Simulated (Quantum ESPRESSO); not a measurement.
**Magnetic state of TiClO from several starts**

Aim: find out which collinear order of TiClO costs least.

Program: Quantum ESPRESSO 7.5. Level of theory: PBE with U = 3 eV on Ti d (ortho-atomic projectors); plane waves with GBRV 1.5 PBE potentials, no spin-orbit coupling. Results are calculated unless marked as measured.

The database entry behind the starting cell differs from later determinations by our own check (old inner coordinates), so it need not match the best structure at ambient conditions.

## Step 1: The starting structure

It takes space group Pmmn (No. 59, orthorhombic). The conventional cell has a = 3.380 Å, b = 3.790 Å, c = 8.030 Å, α = 90.00°, β = 90.00°, γ = 90.00°. Nearest to Ti lie 4 O at 1.95 to 2.26 Å and 2 Cl at 2.32 Å. Cl has 2 Ti at 2.32 Å nearest. Nearest to O lie 4 Ti at 1.95 to 2.26 Å. Farther neighbours and most contacts between anions are not listed.

The cell comes from the Crystallography Open Database.

## Step 2: Run 1 (ferro ++)

The signs are those of the starting moments on the seeded atoms, the atoms that are given a moment.

File pw.in:

```
&CONTROL
  calculation = 'scf'
  prefix = 'pwscf'
  outdir = './tmp'
  pseudo_dir = './pseudo'
  disk_io = 'nowf'
/
&SYSTEM
  ibrav = 0
  celldm(1) = 8
  nat = 6
  ntyp = 3
  ecutwfc = 40
  ecutrho = 280
  nbnd = 36
  occupations = 'smearing'
  smearing = 'fd'
  degauss = 0.00367493
  nspin = 2
  starting_magnetization(1) = 0.0833
  starting_magnetization(2) = 0
  starting_magnetization(3) = 0
/
&ELECTRONS
  conv_thr = 1.2d-08
  electron_maxstep = 150
  mixing_beta = 0.3
/
ATOMIC_SPECIES
Ti     47.8670 ti_pbe_v1.4.uspp.F.UPF
Cl     35.4500 cl_pbe_v1.4.uspp.F.UPF
O      15.9990 o_pbe_v1.2.uspp.F.UPF
CELL_PARAMETERS alat
   0.7984092876544    0.0000000000000    0.0000000000000
   0.0000000000000    0.8952577515415    0.0000000000000
   0.0000000000000    0.0000000000000    1.8968125975931
ATOMIC_POSITIONS crystal
Ti      0.0000000000    0.5000000000    0.1220000000
Ti      0.5000000000    0.0000000000    0.8780000000
Cl      0.5000000000    0.5000000000    0.3200000000
Cl      0.0000000000    0.0000000000    0.6800000000
O       0.5000000000    0.5000000000    0.9350000000
O       0.0000000000    0.0000000000    0.0650000000
K_POINTS automatic
8 6 4 0 0 0
HUBBARD {ortho-atomic}
U Ti-3d 3.0000
```

Command:

```sh
> OMP_NUM_THREADS=1 mpirun -n 4 pw.x -nk 4 -in pw.in > pw.out
```

Log:

```text
Program PWSCF v.7.5 starts

     Message from routine setup:
     using ibrav=0 with symmetry is DISCOURAGED, use correct ibrav instead

     K-points division:     npool     =       4
     Subspace diagonalization in iterative solution of the eigenvalue problem:

     G-vector sticks info
     --------------------
     sticks:   dense  smooth     PW     G-vecs:    dense   smooth      PW
     Sum        1013     589    177                54829    23761    4033

     Using Slab Decomposition

     bravais-lattice index     =            0
     lattice parameter (alat)  =       8.0000  a.u.
     unit-cell volume          =     694.1735 (a.u.)^3
     number of atoms/cell      =            6
     number of atomic types    =            3
     number of electrons       =        50.00
     number of Kohn-Sham states=           36
     kinetic-energy cutoff     =      40.0000  Ry
     charge density cutoff     =     280.0000  Ry
     scf convergence threshold =      1.2E-08
     mixing beta               =       0.3000
     number of iterations used =            8  plain     mixing
     Exchange-correlation= SLA  PW   PBE  PBE
                           (   1   4   3   4   0   0   0)
     Hubbard projectors: ortho-atomic
     Hubbard parameters of DFT+U (Dudarev formulation) in eV:
     U(Ti-3d) =  3.0000

     Internal variables: lda_plus_u =T, lda_plus_u_kind = 0

     Internal variables: orbital_resolved =F, hub_pot_fix =F, apply_U = F

     celldm(1)=   8.000000  celldm(2)=   0.000000  celldm(3)=   0.000000
     celldm(4)=   0.000000  celldm(5)=   0.000000  celldm(6)=   0.000000

     crystal axes: (cart. coord. in units of alat)
               a(1) = (   0.798409   0.000000   0.000000 )
               a(2) = (   0.000000   0.895258   0.000000 )
               a(3) = (   0.000000   0.000000   1.896813 )

     reciprocal axes: (cart. coord. in units 2 pi/alat)
               b(1) = (  1.252490  0.000000  0.000000 )
               b(2) = (  0.000000  1.116997  0.000000 )
               b(3) = (  0.000000  0.000000  0.527200 )

     PseudoPot. # 1 for Ti read from file:
     ti_pbe_v1.4.uspp.F.UPF
     Pseudo is Ultrasoft + core correction, Zval = 12.0
     Generated by new atomic code, or converted to UPF format
     Using radial grid of  851 points,  6 beta functions with:
                l(1) =   0
                l(2) =   0
                l(3) =   1
                l(4) =   1
                l(5) =   2
                l(6) =   2
     Q(r) pseudized with  6 coefficients,  rinner =    1.000   1.000   1.000
                                                       1.000   1.000

     PseudoPot. # 2 for Cl read from file:
     cl_pbe_v1.4.uspp.F.UPF
     Pseudo is Ultrasoft + core correction, Zval =  7.0
     Generated by new atomic code, or converted to UPF format
     Using radial grid of  909 points,  6 beta functions with:
                l(1) =   0
                l(2) =   0
                l(3) =   1
                l(4) =   1
                l(5) =   2
                l(6) =   2
     Q(r) pseudized with  8 coefficients,  rinner =    1.300   1.300   1.300
                                                       1.300   1.300

     PseudoPot. # 3 for O  read from file:
     o_pbe_v1.2.uspp.F.UPF
     Pseudo is Ultrasoft + core correction, Zval =  6.0
     Generated by new atomic code, or converted to UPF format
     Using radial grid of  737 points,  5 beta functions with:
                l(1) =   0
                l(2) =   0
                l(3) =   1
                l(4) =   1
                l(5) =   2
     Q(r) pseudized with  8 coefficients,  rinner =    0.900   0.900   0.900
                                                       0.900   0.900

     atomic species   valence    mass     pseudopotential
     Ti               12.00    47.86700     Ti( 1.00)
     Cl                7.00    35.45000     Cl( 1.00)
     O                 6.00    15.99900     O ( 1.00)

     Starting magnetic structure
     atomic species   magnetization
     Ti              0.083
     Cl              0.000
     O               0.000

      8 Sym. Ops., with inversion, found ( 4 have fractional translation)

   Cartesian axes

     site n.     atom                  positions (alat units)
         1        Ti     tau(   1) = (   0.0000000   0.4476289   0.2314111  )
         2        Ti     tau(   2) = (   0.3992046   0.0000000   1.6654015  )
         3        Cl     tau(   3) = (   0.3992046   0.4476289   0.6069800  )
         4        Cl     tau(   4) = (   0.0000000   0.0000000   1.2898326  )
         5        O      tau(   5) = (   0.3992046   0.4476289   1.7735198  )
         6        O      tau(   6) = (   0.0000000   0.0000000   0.1232928  )

     number of k points=    60  Fermi-Dirac smearing, width (Ry)=  0.0037
                       cart. coord. in units 2pi/alat
        k(    1) = (   0.0000000   0.0000000   0.0000000), wk =   0.0052083
        k(    2) = (   0.0000000   0.0000000   0.1318001), wk =   0.0104167
        k(    3) = (   0.0000000   0.0000000  -0.2636001), wk =   0.0052083
        k(    4) = (   0.0000000   0.1861661   0.0000000), wk =   0.0104167
        k(    5) = (   0.0000000   0.1861661   0.1318001), wk =   0.0208333
        [... 55 further k-points ...]

     Dense  grid:    54829 G-vectors     FFT dimensions: (  36,  40,  81)

     Smooth grid:    23761 G-vectors     FFT dimensions: (  30,  30,  64)

     Check: negative core charge=   -0.000004
     Generating pointlists ...
     new r_m :   0.1900 (alat units)  1.5197 (a.u.) for type    1
     new r_m :   0.2261 (alat units)  1.8087 (a.u.) for type    2
     new r_m :   0.1900 (alat units)  1.5197 (a.u.) for type    3

     Initial potential from superposition of free atoms

     starting charge      47.9999, renormalised to      50.0000

     negative rho (up, down):  1.686E-02 1.670E-02

     STARTING HUBBARD OCCUPATIONS:

     =================== HUBBARD OCCUPATIONS ===================
     ------------------------ ATOM    1 ------------------------
     Tr[ns(  1)] (up, down, total) =   1.00000  0.00000  1.00000
     Atomic magnetic moment for atom   1 =   1.00000
     [... lines left out ...]
     ------------------------ ATOM    2 ------------------------
     Tr[ns(  2)] (up, down, total) =   1.00000  0.00000  1.00000
     Atomic magnetic moment for atom   2 =   1.00000
     [... lines left out ...]
     Number of occupied Hubbard levels =    2.0000

     Atomic wfc used for Hubbard projectors are orthogonalized

     Starting wfcs are   36 randomized atomic wfcs

     Self-consistent Calculation

     iteration #  1     ecut=    40.00 Ry     beta= 0.30
     Davidson diagonalization with overlap
     ethr =  1.00E-02,  avg # of iterations =  5.3

     =================== HUBBARD OCCUPATIONS ===================
     ------------------------ ATOM    1 ------------------------
     Tr[ns(  1)] (up, down, total) =   1.52252  0.51250  2.03502
     Atomic magnetic moment for atom   1 =   1.01001
     [... lines left out ...]
     ------------------------ ATOM    2 ------------------------
     Tr[ns(  2)] (up, down, total) =   1.52252  0.51250  2.03502
     Atomic magnetic moment for atom   2 =   1.01001
     [... lines left out ...]
     Number of occupied Hubbard levels =    4.0700

     negative rho (up, down):  1.619E-02 1.641E-02

     total energy              =    -369.80912971 Ry
     estimated scf accuracy    <       1.01543704 Ry

     total magnetization       =     2.00 Bohr mag/cell
     absolute magnetization    =     2.14 Bohr mag/cell

     iteration #  2     ecut=    40.00 Ry     beta= 0.30
     Davidson diagonalization with overlap
     ethr =  2.03E-03,  avg # of iterations =  2.6

     negative rho (up, down):  1.592E-02 1.642E-02

     total energy              =    -370.05179299 Ry
     estimated scf accuracy    <       0.11256293 Ry

     total magnetization       =     2.00 Bohr mag/cell
     absolute magnetization    =     2.18 Bohr mag/cell

     iteration #  3     ecut=    40.00 Ry     beta= 0.30
     Davidson diagonalization with overlap
     ethr =  2.25E-04,  avg # of iterations =  3.1

     negative rho (up, down):  1.565E-02 1.642E-02

     total energy              =    -370.07675218 Ry
     estimated scf accuracy    <       0.06087015 Ry

     total magnetization       =     2.00 Bohr mag/cell
     absolute magnetization    =     2.21 Bohr mag/cell

     [... further iterations left out ...]

     iteration # 11     ecut=    40.00 Ry     beta= 0.30
     Davidson diagonalization with overlap
     ethr =  7.37E-09,  avg # of iterations =  3.7

     negative rho (up, down):  1.489E-02 1.632E-02

     total energy              =    -370.13519166 Ry
     estimated scf accuracy    <       0.00000299 Ry

     total magnetization       =     2.00 Bohr mag/cell
     absolute magnetization    =     2.13 Bohr mag/cell

     iteration # 12     ecut=    40.00 Ry     beta= 0.30
     Davidson diagonalization with overlap
     ethr =  5.99E-09,  avg # of iterations =  1.9

     negative rho (up, down):  1.489E-02 1.632E-02

     total energy              =    -370.13519255 Ry
     estimated scf accuracy    <       0.00000012 Ry

     total magnetization       =     2.00 Bohr mag/cell
     absolute magnetization    =     2.13 Bohr mag/cell

     iteration # 13     ecut=    40.00 Ry     beta= 0.30
     Davidson diagonalization with overlap
     ethr =  2.39E-10,  avg # of iterations =  3.4

     negative rho (up, down):  1.489E-02 1.632E-02

     total energy              =    -370.13519273 Ry
     estimated scf accuracy    <       0.00000002 Ry

     total magnetization       =     2.00 Bohr mag/cell
     absolute magnetization    =     2.13 Bohr mag/cell

     iteration # 14     ecut=    40.00 Ry     beta= 0.30
     Davidson diagonalization with overlap
     ethr =  4.81E-11,  avg # of iterations =  2.0

     negative rho (up, down):  1.489E-02 1.632E-02

     Magnetic moment per site  (integrated on atomic sphere of radius R)
     atom   1 (R=0.190)  charge=  8.5903  magn=  0.6867
     atom   2 (R=0.190)  charge=  8.5903  magn=  0.6867
     atom   3 (R=0.226)  charge=  5.0960  magn=  0.0056
     atom   4 (R=0.226)  charge=  5.0960  magn=  0.0056
     atom   5 (R=0.190)  charge=  5.4441  magn= -0.0148
     atom   6 (R=0.190)  charge=  5.4441  magn= -0.0148

     End of self-consistent calculation

     =================== HUBBARD OCCUPATIONS ===================
     ------------------------ ATOM    1 ------------------------
     Tr[ns(  1)] (up, down, total) =   1.57100  0.57370  2.14470
     Atomic magnetic moment for atom   1 =   0.99729
     [... lines left out ...]
     ------------------------ ATOM    2 ------------------------
     Tr[ns(  2)] (up, down, total) =   1.57100  0.57370  2.14470
     Atomic magnetic moment for atom   2 =   0.99729
     [... lines left out ...]
     Number of occupied Hubbard levels =    4.2894

     Number of k-points >= 100: set verbosity='high' to print the bands.

     the Fermi energy is     7.6698 ev

!    total energy              =    -370.13519287 Ry
     estimated scf accuracy    <          4.5E-09 Ry
     smearing contrib. (-TS)   =      -0.00000000 Ry
     internal energy E=F+TS    =    -370.13519287 Ry

     The total energy is F=E-TS. E is the sum of the following terms:
     one-electron contribution =    -303.13831991 Ry
     hartree contribution      =     169.17654775 Ry
     xc contribution           =     -69.91466952 Ry
     ewald contribution        =    -166.48226139 Ry
     Hubbard energy            =       0.22351020 Ry

     total magnetization       =     2.00 Bohr mag/cell
     absolute magnetization    =     2.13 Bohr mag/cell

     convergence has been achieved in  14 iterations

=------------------------------------------------------------------------------=
   JOB DONE.
=------------------------------------------------------------------------------=
```

Elapsed: 40 s, on 4 MPI ranks of Intel Xeon 6975P-C (Granite Rapids), shared host; peak memory 0.86 GiB; 2.6 min of CPU time.

Spin moment in the atom's sphere by atom:

| atom | spin moment in the atom's sphere (μB) |
| --- | --- |
| Ti1 | 0.687 |
| Ti2 | 0.687 |
| Cl3 | 0.006 |
| Cl4 | 0.006 |
| O5 | -0.015 |
| O6 | -0.015 |

Numbers from this step:

```
smearing term TS       : 1.56e-9 eV
magnetization          : 2 μB
absolute magnetization : 2.131 μB
final state            : ferromagnetic
```

Spin density in the ac plane at fractional y = 0.000, with atoms of Ti and Cl and O within 0.2 Å of it.

Ten even steps from '0' (0.0 e/Å³) to '9' (1.6 e/Å³), each cell a mean:
```
00000023100000
00000039200000
00013766662100
00012339331000
00000036200000
00000011100000
00000000000000
00000000000000
00000000000000
00000000000000
00000000000000
00000000000000
00000000000000
00000000000000
00000000000000
00000000000000
00000000000000
00000000000000
00000000000000
00000000000000
00000000000000
00000000000000
00000000000000
00000000000000
```
Columns run along a (3.4 Å), rows up along c (8.0 Å). Atoms in or near the plane, at fractional coordinates: Ti at (0.50, 0.88), Cl at (0.00, 0.68), O at (0.00, 0.07).

Valence density in the ac plane at fractional y = 0.000, with atoms of Ti and Cl and O within 0.2 Å of it. It is the smooth field of the valence electrons, not physical close to the nuclei.

Values in units of 1e0 e/Å³, 24 rows by 14 columns, each cell a mean:
```
 1.1  0.9  0.6  0.4  0.4  0.7  1.4  1.8  1.2  0.6  0.4  0.4  0.6  0.9
 0.3  0.3  0.3  0.4  1.1  3.1  6.3  8.0  5.7  2.6  0.8  0.3  0.3  0.3
 0.2  0.2  0.2  0.6  2.4  7.2  7.3  3.2  7.9  6.1  1.7  0.4  0.2  0.2
 0.2  0.2  0.3  0.6  1.9  5.5  7.7  7.1  7.6  4.6  1.3  0.4  0.3  0.2
 0.6  0.6  0.5  0.5  0.7  1.7  3.6  4.9  3.2  1.4  0.6  0.5  0.5  0.6
 1.5  1.4  1.1  0.7  0.5  0.5  0.6  0.8  0.6  0.5  0.5  0.8  1.2  1.4
 1.2  1.6  1.7  1.1  0.6  0.3  0.2  0.2  0.2  0.4  0.7  1.3  1.8  1.5
-0.6  0.8  1.7  1.3  0.6  0.3  0.1  0.1  0.2  0.3  0.7  1.4  1.7  0.4
 1.1  1.5  1.6  1.0  0.4  0.2  0.1  0.1  0.1  0.2  0.5  1.2  1.6  1.4
 1.5  1.3  1.0  0.5  0.2  0.1  0.1  0.0  0.1  0.1  0.3  0.6  1.0  1.4
 0.6  0.5  0.3  0.2  0.1  0.1  0.0  0.0  0.0  0.1  0.1  0.2  0.4  0.5
 0.1  0.1  0.1  0.1  0.0  0.0  0.0  0.0  0.0  0.0  0.0  0.1  0.1  0.1
 0.0  0.0  0.0  0.0  0.0  0.0  0.0  0.0  0.0  0.0  0.0  0.0  0.0  0.0
 0.0  0.0  0.0  0.0  0.0  0.0  0.0  0.0  0.0  0.0  0.0  0.0  0.0  0.0
 0.0  0.0  0.0  0.0  0.0  0.0  0.0  0.0  0.0  0.0  0.0  0.0  0.0  0.0
 0.0  0.0  0.0  0.0  0.0  0.0  0.0  0.0  0.0  0.0  0.0  0.0  0.0  0.0
 0.0  0.0  0.0  0.0  0.0  0.0  0.0  0.0  0.0  0.0  0.0  0.0  0.0  0.0
 0.0  0.0  0.0  0.0  0.0  0.0  0.0  0.0  0.0  0.0  0.0  0.0  0.0  0.0
 0.1  0.1  0.1  0.1  0.0  0.0  0.0  0.0  0.0  0.0  0.0  0.1  0.1  0.1
 0.4  0.4  0.2  0.1  0.1  0.0  0.0  0.0  0.0  0.0  0.1  0.2  0.3  0.4
 2.0  1.5  0.8  0.4  0.2  0.1  0.0  0.0  0.0  0.1  0.2  0.5  1.0  1.7
 6.0  4.6  2.3  0.8  0.3  0.1  0.1  0.1  0.1  0.1  0.4  1.0  2.7  5.1
 6.9  5.8  2.9  1.0  0.3  0.2  0.1  0.1  0.1  0.2  0.4  1.3  3.5  6.2
 4.3  3.2  1.7  0.7  0.3  0.2  0.3  0.3  0.2  0.2  0.4  0.9  2.0  3.6
```
Columns run along a (3.4 Å), rows up along c (8.0 Å). Atoms in or near the plane, at fractional coordinates: Ti at (0.50, 0.88), Cl at (0.00, 0.68), O at (0.00, 0.07).

(Part 1 of 3 ends here.)

[Logs and program files are shortened in this print: banners, set-up blocks, solver, clock and traceback lines can be left out without a mark of their own.]

[Logs are printed without paths, hosts, clocks, repeated set-up lines and the standing remarks that a program may print on its own settings, such as how far it seeks lower states.]

[Hosts, paths, dates, database ids (printed as entryN), source tags and the programs' standing remarks are cut or masked in the printed files.]

[Where a cell is said to come from a database of computed structures, the database is the Materials Project.]
